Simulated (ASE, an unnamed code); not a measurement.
# Void in Li4MoO5 (60 atoms): cheaper and dearer calculations compared, part 2 of 3

One fixed geometry of void in Li4MoO5 (60 atoms) is solved on a ladder of settings. A setting counts as converged where the r.m.s. difference of forces stays under 1 % of the r.m.s. force.

unnamed code; Kohn-Sham DFT, PBE, PAW (set soft_2), plane waves.

The cell: 24 Li, 6 Mo and 30 O. The main run has no spin polarisation.

So far. Step 3 (Dispersion D4): Forces differ from the reference by 13 meV/Å r.m.s., 1.5 % of their size; the pressure by -1.5 GPa. Step 4 (Support functions low): Forces differ from the reference by 1.1 meV/Å r.m.s., 0.12 % of their size, well within a tolerance of 1 %; the energy by -3.8 meV/atom and the pressure by -0.024 GPa. It took 3.9 min and 38 cycles; the reference's time can't be set against it, since the two runs asked for unlike analyses.

## 5. Support functions medium

The cell is solved in localised support functions. Besides, the program derives a nominal cutoff of 464 eV for this run, against the reference's 420.

This step: Kohn-Sham DFT, PBE, PAW (set soft_2), localised support functions (medium) (unnamed code).

File input.yaml:

```yaml
crystal:
  lattice:
    - [10.128, 0.0, 0.0]
    - [-2.03763, 10.03318, 0.0]
    - [-1.56694, -2.83053, 7.01707]
  atoms:
    [... the 60 atom lines of step 2 ...]
kpoints:
  mp_grid: { grid: [2, 2, 2] }
hamiltonian:
  xc: pbe
scf:
  occupations: { method: fermi_dirac, width: 0.05 }
  eigensolver: { kind: { support_functions: { accuracy: medium } } }
  max_iter: 150
output:
  forces: true
  stress: true
```

The run is started by

```sh
$ dft run input.yaml --threads 4 --pin off --max-ram 8192MiB --backend cpu --events-out ev --progress --plain --runs-dir out
```

The log of the run:

```text
[...]
Warning: basis.ecutwfc = 464 eV, auto-derived: no grid that the accuracy of the support functions lays serves the files at the lower one that their records recommend; a deck with other species or settings can derive another value
[...]
Crystal: 60 atoms, lattice volume = 713.047 Å³
Basis set: ecut = 464 eV, 16183 PW (Γ), exchange–correlation on 150×150×120 points (8 copies of the dense FFT grid, shifted against one another)
Bands: 202, of which v1, the nominal top of the filled ones, is band 168 counted from 1 (167 counted from 0)
Symmetry: 1 space group operations
k-points: 8
[...]
SCF iter   1: F=—  HF=-51711.952631 eV  |F-HF|=—  |Δ(HF+E_count)|=         —  Δρ=1.12e-1  dr2=1.69e2  ethr=1.00e-1
[...]
SCF iter  41: F=—  HF=-51700.469431 eV  |F-HF|=—  |Δ(HF+E_count)|=   1.15e-4  Δρ=1.25e-5  dr2=2.32e-6  ethr=3.06e-9  κ⁻¹=2.2e-2(r=7)
SCF iter  42: F=-51700.469538 eV  HF=-51700.469538 eV  |F-HF|=5.60e-7  |Δ(HF+E_count)|=   1.08e-4  Δρ=7.30e-6  dr2=7.61e-7  ethr=6.92e-10
SCF 1 converged in 42 iterations: F = -51700.473905 eV  dr2 = 7.61e-7
[...]
SCF converged after 42 iterations
[...]
Free energy (F): -51700.473905 eV
[...]
Internal energy: -51700.196582 eV  (E = F + TS)
E sigma→0 (E₀):  -51700.335243 eV
Entropy (-TS):   -0.277323 eV (-4.622 meV/atom)
Fermi energy:    5.140410 eV
[...]
Σ components = -51700.473905   (vs F -51700.473905, Δ=0.00e0)
--- Forces (eV/Å), atoms counted from 1 ---
  atom   1  Li     0.56264121     0.21169592     0.01483290
  atom   2  Li     0.01159360     0.30619360    -0.17048178
  atom   3  Li     0.39782751    -0.58910646     1.04806907
  atom   4  Li    -0.07796735    -0.71315325     0.95558655
[...]
atom  60  O      0.61205043     0.33701102     0.11505330
  max |Σ_I F_I| component: 9.54e-4 eV/Å
--- Stress (GPa, compression-positive) ---
       -2.995358      -0.200840      -1.207740
       -0.200838      -1.307921       0.589248
       -1.207740       0.589250      -2.840305
  P = ⅓ Tr σ = -2.3812 GPa (-23.812 kbar)
--- Band table (eV; the first three rows and the last of 8) ---
[...]
```

Wall time 4.4 min (4 threads of Intel Xeon Platinum 8488C (Sapphire Rapids), shared host); peak memory 2.2 GiB.

Keys that differ from the reference: support_functions.accuracy = "medium" and scf.max_iter = 150.

Forces differ from the reference by 0.93 meV/Å r.m.s., 0.11 % of their size, well within a tolerance of 1 %; the energy by -3.8 meV/atom and the pressure by -0.024 GPa. It took 4.4 min and 42 cycles; the reference's time can't be set against it, since the two runs asked for unlike analyses.

## 6. Functional LDA

LDA has no gradient correction and tends to overbind.

This step: Kohn-Sham DFT, LDA, PAW (set soft_2), plane waves (unnamed code).

input.yaml, the sections that differ from step 5:

```yaml
hamiltonian:
  xc: lda
scf:
  occupations: { method: fermi_dirac, width: 0.05 }
output:
  forces: true
  stress: true
  populations: true
  dos:
    method: { smearing: { sigma: 0.08 } }
    de: 0.1
    projected: { site_lists: { Li: [Li], Mo: [Mo], O: [O] } }
  eigenvalues: true
# crystal, kpoints: as in step 5
```

The log of the run:

```text
[...]
Crystal: 60 atoms, lattice volume = 713.047 Å³
Basis set: ecut = 420 eV, 13911 PW (Γ)
Bands: 228, of which v1, the nominal top of the filled ones, is band 168 counted from 1 (167 counted from 0)
Symmetry: 1 space group operations
[...]
k-points: 8
[...]
SCF iter   1: F=—  HF=-50583.562191 eV  |F-HF|=—  |Δ(HF+E_count)|=         —  Δρ=2.06e-2  dr2=3.93e0  ethr=1.77e-3  ⟨swp⟩=6.0  Hψ=6878  notcnv=0  defer=200
[...]
SCF iter  19: F=—  HF=-50582.988149 eV  |F-HF|=—  |Δ(HF+E_count)|=   2.25e-8  Δρ=4.46e-6  dr2=1.80e-7  ethr=1.58e-10  ⟨swp⟩=1.0  Hψ=1555  notcnv=0  defer=269
SCF iter  20: F=-50582.988149 eV  HF=-50582.988149 eV  |F-HF|=2.01e-8  |Δ(HF+E_count)|=   3.20e-9  Δρ=2.14e-6  dr2=3.04e-8  ethr=2.98e-11  ⟨swp⟩=13.9  Hψ=7308  notcnv=0
SCF 1 converged in 20 iterations: F = -50582.988149 eV  dr2 = 3.04e-8
[...]
SCF converged after 20 iterations
Free energy (F): -50582.988149 eV
[...]
Internal energy: -50582.710073 eV  (E = F + TS)
E sigma→0 (E₀):  -50582.849111 eV
Entropy (-TS):   -0.278076 eV (-4.635 meV/atom)
Fermi energy:    4.755574 eV
[...]
Σ components = -50582.988149   (vs F -50582.988149, Δ=0.00e0)
--- Forces (eV/Å), atoms counted from 1 ---
  atom   1  Li     0.55920989     0.17025845     0.02416406
  atom   2  Li     0.01301797     0.30233026    -0.17459926
  atom   3  Li     0.27847743    -0.62534797     1.04688565
  atom   4  Li    -0.13436884    -0.83861045     0.90504795
[...]
atom  60  O      0.76262225     0.43896255     0.19813325
  max |Σ_I F_I| component: 4.58e-5 eV/Å
--- Stress (GPa, compression-positive) ---
       -9.904323      -0.394938      -1.215241
       -0.394938      -8.032720       0.727233
       -1.215241       0.727233      -9.701857
  P = ⅓ Tr σ = -9.2130 GPa (-92.130 kbar)
--- Band table (eV; the first three rows and the last of 8) ---
[...]
--- Löwdin populations: 60 sites ---
  site symbol       q [e]
     0     Li      2.2851
     1     Li      2.2737
     2     Li      2.2755
[...]
59      O      6.9024
  spilling = 0.007800 (of n_electrons = 336.000000)
```

The job ended after 33 s (4 threads; peak memory 3.6 GiB; 2.2 min of CPU time).

Forces differ from the reference by 223 meV/Å r.m.s., 25 % of their size; the pressure by -6.9 GPa.

## 7. K-mesh 3×3×3

A denser mesh tests the sampling of the Brillouin zone.

This step: Kohn-Sham DFT, PBE, PAW (set soft_2), plane waves (unnamed code).

input.yaml, the sections that differ from step 6:

```yaml
kpoints:
  mp_grid: { grid: [3, 3, 3] }
hamiltonian:
  xc: pbe
output:
  forces: true
  stress: true
  populations: true
  dos:
    method: { smearing: { sigma: 0.1 } }
    de: 0.1
    projected: { site_lists: { Li: [Li], Mo: [Mo], O: [O] } }
  eigenvalues: true
# crystal, scf: as in step 6
```

The log of the run:

```text
[...]
Crystal: 60 atoms, lattice volume = 713.047 Å³
Basis set: ecut = 420 eV, 13911 PW (Γ), exchange–correlation on 144×144×108 points (8 copies of the dense FFT grid, shifted against one another)
Bands: 228, of which v1, the nominal top of the filled ones, is band 168 counted from 1 (167 counted from 0)
Symmetry: 1 space group operations
[...]
k-points: 14 of 27 (time reversal used)
[...]
SCF iter   1: F=—  HF=-51700.565889 eV  |F-HF|=—  |Δ(HF+E_count)|=         —  Δρ=2.62e-2  dr2=9.98e0  ethr=1.77e-3  ⟨swp⟩=6.0  Hψ=11793  notcnv=0  defer=371
[...]
SCF iter  18: F=—  HF=-51700.245609 eV  |F-HF|=—  |Δ(HF+E_count)|=   8.06e-8  Δρ=4.50e-6  dr2=1.60e-7  ethr=1.52e-10  ⟨swp⟩=2.0  Hψ=2777  notcnv=0  defer=475
SCF iter  19: F=-51700.245609 eV  HF=-51700.245609 eV  |F-HF|=4.57e-8  |Δ(HF+E_count)|=   3.16e-8  Δρ=2.61e-6  dr2=6.52e-8  ethr=2.98e-11  ⟨swp⟩=13.1  Hψ=13276  notcnv=0
SCF 1 converged in 19 iterations: F = -51700.245609 eV  dr2 = 6.52e-8
[...]
SCF converged after 19 iterations
Free energy (F): -51700.245609 eV
[...]
Internal energy: -51699.966431 eV  (E = F + TS)
E sigma→0 (E₀):  -51700.106020 eV
Entropy (-TS):   -0.279178 eV (-4.653 meV/atom)
Fermi energy:    5.141525 eV
[...]
Σ components = -51700.245609   (vs F -51700.245609, Δ=0.00e0)
--- Forces (eV/Å), atoms counted from 1 ---
  atom   1  Li     0.56284157     0.21354264     0.01445062
  atom   2  Li     0.01157443     0.30604768    -0.17086786
  atom   3  Li     0.39877413    -0.58968093     1.04877332
  atom   4  Li    -0.07888953    -0.71242269     0.95601803
[...]
atom  60  O      0.61259465     0.33926931     0.11486754
  max |Σ_I F_I| component: 2.26e-5 eV/Å
--- Stress (GPa, compression-positive) ---
       -2.967123      -0.201498      -1.208068
       -0.201497      -1.285229       0.590893
       -1.208069       0.590894      -2.816486
  P = ⅓ Tr σ = -2.3563 GPa (-23.563 kbar)
--- Band table (eV; the first three rows and the last of 14) ---
[...]
--- Löwdin populations: 60 sites ---
  site symbol       q [e]
     0     Li      2.2746
     1     Li      2.2630
     2     Li      2.2657
[...]
59      O      6.9218
  spilling = 0.007264 (of n_electrons = 336.000000)
```

It took 97 s on 4 threads; peak memory 4.1 GiB; 6.3 min of CPU time.

Forces differ from the reference by 1.8 meV/Å r.m.s., 0.21 % of their size, well within a tolerance of 1 %. It took 97 s and 19 cycles; the reference's time can't be set against it, since the two runs asked for unlike analyses.

## 8. Functional BLYP

BLYP pairs Becke exchange with LYP correlation, a common choice for molecules and liquids; it tends to underbind solids.

This step: Kohn-Sham DFT, BLYP, PAW (set soft_2), plane waves (unnamed code).

input.yaml, the sections that differ from step 7:

```yaml
kpoints:
  mp_grid: { grid: [2, 2, 2] }
hamiltonian:
  xc: blyp
output:
  forces: true
  stress: true
  populations: intrinsic
  dos:
    method: { smearing: { sigma: 0.08 } }
    de: 0.1
    projected: { site_lists: { Li: [Li], Mo: [Mo], O: [O] } }
  eigenvalues: true
# crystal, scf: as in step 7
```

The log of the run:

```text
[...]
Crystal: 60 atoms, lattice volume = 713.047 Å³
Basis set: ecut = 420 eV, 13911 PW (Γ), exchange–correlation on 144×144×108 points (8 copies of the dense FFT grid, shifted against one another)
Bands: 228, of which v1, the nominal top of the filled ones, is band 168 counted from 1 (167 counted from 0)
Symmetry: 1 space group operations
[...]
k-points: 8
[...]
SCF iter   1: F=—  HF=-51853.487908 eV  |F-HF|=—  |Δ(HF+E_count)|=         —  Δρ=4.13e-2  dr2=2.33e1  ethr=1.77e-3  ⟨swp⟩=6.0  Hψ=6671  notcnv=0  defer=221
[...]
SCF iter  22: F=—  HF=-51852.367372 eV  |F-HF|=—  |Δ(HF+E_count)|=   5.32e-8  Δρ=4.86e-6  dr2=2.61e-7  ethr=1.65e-10  ⟨swp⟩=2.0  Hψ=2368  notcnv=0  defer=270
SCF iter  23: F=-51852.367372 eV  HF=-51852.367372 eV  |F-HF|=4.96e-8  |Δ(HF+E_count)|=   1.57e-8  Δρ=2.80e-6  dr2=8.77e-8  ethr=2.98e-11  ⟨swp⟩=12.8  Hψ=7895  notcnv=0
SCF 1 converged in 23 iterations: F = -51852.367372 eV  dr2 = 8.77e-8
[...]
SCF converged after 23 iterations
Free energy (F): -51852.367372 eV
[...]
Internal energy: -51852.086483 eV  (E = F + TS)
E sigma→0 (E₀):  -51852.226927 eV
Entropy (-TS):   -0.280888 eV (-4.681 meV/atom)
Fermi energy:    5.390131 eV
[...]
Σ components = -51852.367372   (vs F -51852.367372, Δ=0.00e0)
--- Forces (eV/Å), atoms counted from 1 ---
  atom   1  Li     0.60763305     0.22338647     0.01333910
  atom   2  Li     0.01662379     0.32149803    -0.17343574
  atom   3  Li     0.39529884    -0.59455974     1.08469829
  atom   4  Li    -0.05497514    -0.73286359     0.97261459
[...]
atom  60  O      0.58103697     0.31752681     0.10917644
  max |Σ_I F_I| component: 5.71e-5 eV/Å
--- Stress (GPa, compression-positive) ---
       -0.497504      -0.086900      -1.267630
       -0.086901       1.207020       0.573061
       -1.267628       0.573059      -0.131066
  P = ⅓ Tr σ = 0.1928 GPa (1.928 kbar)
--- Band table (eV; the first three rows and the last of 8) ---
[...]
--- intrinsic populations: 60 sites ---
  site symbol       q [e]
     0     Li      2.2751
     1     Li      2.2633
     2     Li      2.2658
[...]
59      O      7.0207
  spilling = 0.000000 (of n_electrons = 336.000000)
```

Wall time 41 s (4 threads); peak memory 3.7 GiB.

Forces differ from the reference by 138 meV/Å r.m.s., 16 % of their size; the pressure by +2.6 GPa.

## 9. Cutoff 600 eV

The basis is enlarged, to see how much basis error the reference still holds. It goes from 420 to 600 eV.

This step: Kohn-Sham DFT, PBE, PAW (set soft_2), plane waves (unnamed code).

input.yaml, as its differences from that of step 8:

```diff
@@ -10,3 +10,3 @@
 hamiltonian:
-  xc: blyp
+  xc: pbe
 scf:
@@ -22 +22,3 @@
   eigenvalues: true
+basis:
+  ecutwfc: "600 eV"
```

The log of the run:

```text
[...]
Crystal: 60 atoms, lattice volume = 713.047 Å³
Basis set: ecut = 600 eV, 23795 PW (Γ), exchange–correlation on 162×180×128 points (8 copies of the dense FFT grid, shifted against one another)
Bands: 228, of which v1, the nominal top of the filled ones, is band 168 counted from 1 (167 counted from 0)
Symmetry: 1 space group operations
[...]
k-points: 8
[...]
SCF iter   1: F=—  HF=-51700.753469 eV  |F-HF|=—  |Δ(HF+E_count)|=         —  Δρ=2.62e-2  dr2=9.97e0  ethr=1.77e-3  ⟨swp⟩=6.1  Hψ=6783  notcnv=0  defer=194
[...]
SCF iter  19: F=—  HF=-51700.429464 eV  |F-HF|=—  |Δ(HF+E_count)|=   1.47e-8  Δρ=3.39e-6  dr2=1.06e-7  ethr=2.98e-11  ⟨swp⟩=14.6  Hψ=7745  notcnv=0
SCF iter  20: F=-51700.429464 eV  HF=-51700.429464 eV  |F-HF|=3.95e-8  |Δ(HF+E_count)|=   5.78e-9  Δρ=2.23e-6  dr2=4.94e-8  ethr=2.98e-11  ⟨swp⟩=4.0  Hψ=4973  notcnv=0
SCF 1 converged in 20 iterations: F = -51700.429464 eV  dr2 = 4.94e-8
[...]
SCF converged after 20 iterations
Free energy (F): -51700.429464 eV
[...]
Internal energy: -51700.152084 eV  (E = F + TS)
E sigma→0 (E₀):  -51700.290774 eV
Entropy (-TS):   -0.277380 eV (-4.623 meV/atom)
Fermi energy:    5.140448 eV
[...]
Σ components = -51700.429464   (vs F -51700.429464, Δ=0.00e0)
--- Forces (eV/Å), atoms counted from 1 ---
  atom   1  Li     0.56278594     0.21187687     0.01489057
  atom   2  Li     0.01173831     0.30628346    -0.17045746
  atom   3  Li     0.39829608    -0.58910011     1.04798726
  atom   4  Li    -0.07770973    -0.71281471     0.95600067
[...]
atom  60  O      0.61151207     0.33698684     0.11478188
  max |Σ_I F_I| component: 5.72e-5 eV/Å
--- Stress (GPa, compression-positive) ---
       -2.985236      -0.201552      -1.208554
       -0.201550      -1.297760       0.587211
       -1.208554       0.587212      -2.831639
  P = ⅓ Tr σ = -2.3715 GPa (-23.715 kbar)
--- Band table (eV; the first three rows and the last of 8) ---
[...]
--- intrinsic populations: 60 sites ---
  site symbol       q [e]
     0     Li      2.2798
     1     Li      2.2678
     2     Li      2.2722
[...]
59      O      7.0194
  spilling = 0.000000 (of n_electrons = 336.000000)
```

Run time: 61 s. Hardware: 4 threads; peak memory 5.7 GiB.

Forces differ from the reference by 0.67 meV/Å r.m.s., 0.077 % of their size, well within a tolerance of 1 %; the energy by -3.1 meV/atom. It took 61 s and 20 cycles; the reference's time can't be set against it, since the two runs asked for unlike analyses.

## 10. Accuracy high

The program's preset is set to high. The cutoff stays at 420 eV, so this doesn't test the plane-wave basis.

input.yaml, the sections that differ from step 9:

```yaml
output:
  forces: true
  stress: true
  populations: true
  dos:
    method: { smearing: { sigma: 0.1 } }
    de: 0.1
    projected: { site_lists: { Li: [Li], Mo: [Mo], O: [O] } }
  eigenvalues: true
accuracy: high
# crystal, kpoints, hamiltonian, scf: as in step 9
# basis: removed
```

The log of the run:

```text
[...]
Crystal: 60 atoms, lattice volume = 713.047 Å³
Basis set: ecut = 420 eV, 13911 PW (Γ), exchange–correlation on 160×160×120 points (8 copies of the dense FFT grid, shifted against one another)
Bands: 228, of which v1, the nominal top of the filled ones, is band 168 counted from 1 (167 counted from 0)
Symmetry: 1 space group operations
[...]
k-points: 8
[...]
SCF iter   1: F=—  HF=-51700.563596 eV  |F-HF|=—  |Δ(HF+E_count)|=         —  Δρ=2.60e-2  dr2=9.91e0  ethr=1.77e-3  ⟨swp⟩=6.1  Hψ=6691  notcnv=0  defer=222
[...]
SCF iter  24: F=—  HF=-51700.245734 eV  |F-HF|=—  |Δ(HF+E_count)|=  1.67e-10  Δρ=2.63e-7  dr2=6.92e-10  ethr=1.01e-12  ⟨swp⟩=2.0  Hψ=2243  notcnv=0
SCF iter  25: F=-51700.245734 eV  HF=-51700.245734 eV  |F-HF|=5.82e-11  |Δ(HF+E_count)|=  8.73e-11  Δρ=1.29e-7  dr2=1.45e-10  ethr=1.00e-12  ⟨swp⟩=3.4  Hψ=4477  notcnv=0
SCF 1 converged in 25 iterations: F = -51700.245734 eV  dr2 = 1.45e-10
[...]
SCF converged after 25 iterations
Free energy (F): -51700.245734 eV
[...]
Internal energy: -51699.968278 eV  (E = F + TS)
E sigma→0 (E₀):  -51700.107006 eV
Entropy (-TS):   -0.277456 eV (-4.624 meV/atom)
Fermi energy:    5.140115 eV
[...]
Σ components = -51700.245734   (vs F -51700.245734, Δ=0.00e0)
--- Forces (eV/Å), atoms counted from 1 ---
  atom   1  Li     0.56268763     0.21239412     0.01502344
  atom   2  Li     0.01171841     0.30629228    -0.17045098
  atom   3  Li     0.39891733    -0.58919701     1.04782294
  atom   4  Li    -0.07746976    -0.71232202     0.95640733
[...]
atom  60  O      0.61159295     0.33683628     0.11483844
  max |Σ_I F_I| component: 1.72e-6 eV/Å
--- Stress (GPa, compression-positive) ---
       -2.970078      -0.201084      -1.208581
       -0.201084      -1.284018       0.586440
       -1.208581       0.586441      -2.818964
  P = ⅓ Tr σ = -2.3577 GPa (-23.577 kbar)
--- Band table (eV; the first three rows and the last of 8) ---
[...]
--- Löwdin populations: 60 sites ---
  site symbol       q [e]
     0     Li      2.2745
     1     Li      2.2630
     2     Li      2.2657
[...]
59      O      6.9216
  spilling = 0.007267 (of n_electrons = 336.000000)
```

It took 40 s on 4 threads; peak memory 3.8 GiB.

Forces differ from the reference by 0.029 meV/Å r.m.s., 0.0033 % of their size, well within a tolerance of 1 %.

## 11. A changed input

The input is spoilt on purpose; the run shows how that looks.

This step: Kohn-Sham DFT, PBE, PAW (set soft_2), localised support functions (normal) (unnamed code).

input.yaml, the sections that differ from step 10:

```yaml
scf:
  occupations: { method: fermi_dirac, width: 0.05 }
  eigensolver: { kind: { support_functions: { accuracy: normal } } }
  max_iter: 100
output:
  forces: true
# crystal, kpoints, hamiltonian: as in step 10
# accuracy: removed
```

The log of the run:

```text
Error: YAML parse error: error: line 73 column 47: unknown variant `normal`, expected one of low, medium, high
  --> <input>:73:47
   |
71 | scf:
72 |   occupations: { method: fermi_dirac, width: 0.05 }
73 |   eigensolver: { kind: { support_functions: { accuracy: normal } } }
   |                                               ^ unknown variant `normal`, expected one of low, medium, high
74 |   max_iter: 100
75 | output:
   |
```

It took 0.02 s on 4 threads; peak memory 0.029 GiB.

The run ended with an error.

The program's message: “Error: YAML parse error: error: line 73 column 47: unknown variant `normal`, expected one of low, medium, high”

The fault in the input: an unknown accuracy word (support_functions.accuracy = "normal"). The fix is to type low, medium or high.

(Continued in part 3 of 3.)

[Logs are printed without paths, hosts, clocks, repeated set-up lines and the standing remarks that a program may print on its own settings, such as how far it seeks lower states.]

[Hosts, paths, dates, database ids (printed as entryN), source tags and the programs' standing remarks are cut or masked in the printed files.]
